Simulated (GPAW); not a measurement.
Planning a run of GPAW 26.7.0 on CdI2 (P-3m1). The input:

```python
import json
import numpy as np
from gpaw.mpi import world
from gpaw import GPAW

calc = GPAW('gs.gpw').fixed_density(kpts={'size': (3, 3, 2), 'gamma': True},
    nbands=159,
    convergence={'bands': 137},
    txt='nscf.txt')
calc.write('full.gpw', mode='all')
res = {}
kpts = calc.get_ibz_k_points()
res['kpts'] = kpts
res['eigenvalues'] = [calc.get_eigenvalues(kpt=k) for k in range(len(kpts))]
res['n_electrons'] = calc.get_number_of_electrons()

if world.rank == 0:
    with open('result.json', 'w') as f:
        json.dump(res, f, default=lambda x: x.tolist())
```

```sh
mpirun -n 4 gpaw python run.py
```

The stored states that it reads are on a 3×3×2 mesh. The structure is trigonal, space group P-3m1 (No. 164). The conventional cell has a = 4.244 Å, b = 4.244 Å, c = 6.859 Å, α = 90.00°, β = 90.00°, γ = 120.00°. Cd has 6 I at 2.99 Å nearest. Nearest to I lie 3 Cd at 2.99 Å. Farther neighbours and most contacts between anions are not listed.

**Question.** How long will it take on 4 MPI ranks of Arm Neoverse V1, shared host, and how much memory?

It took 26 s; on shared hardware allow 13 s to 51 s. Peak host memory was 0.81 GiB.

[Paths, hosts, dates, memory and timing lines, banners, echoed tables and standing remarks are left out of the program output.]

[Logs are printed without paths, hosts, clocks, repeated set-up lines and the standing remarks that a program may print on its own settings, such as how far it seeks lower states.]

[Runs of the session that timed out or met a known fault of the program may be left out.]

[Hosts, paths, dates, database ids (printed as entryN), source tags and the programs' standing remarks are cut or masked in the printed files.]
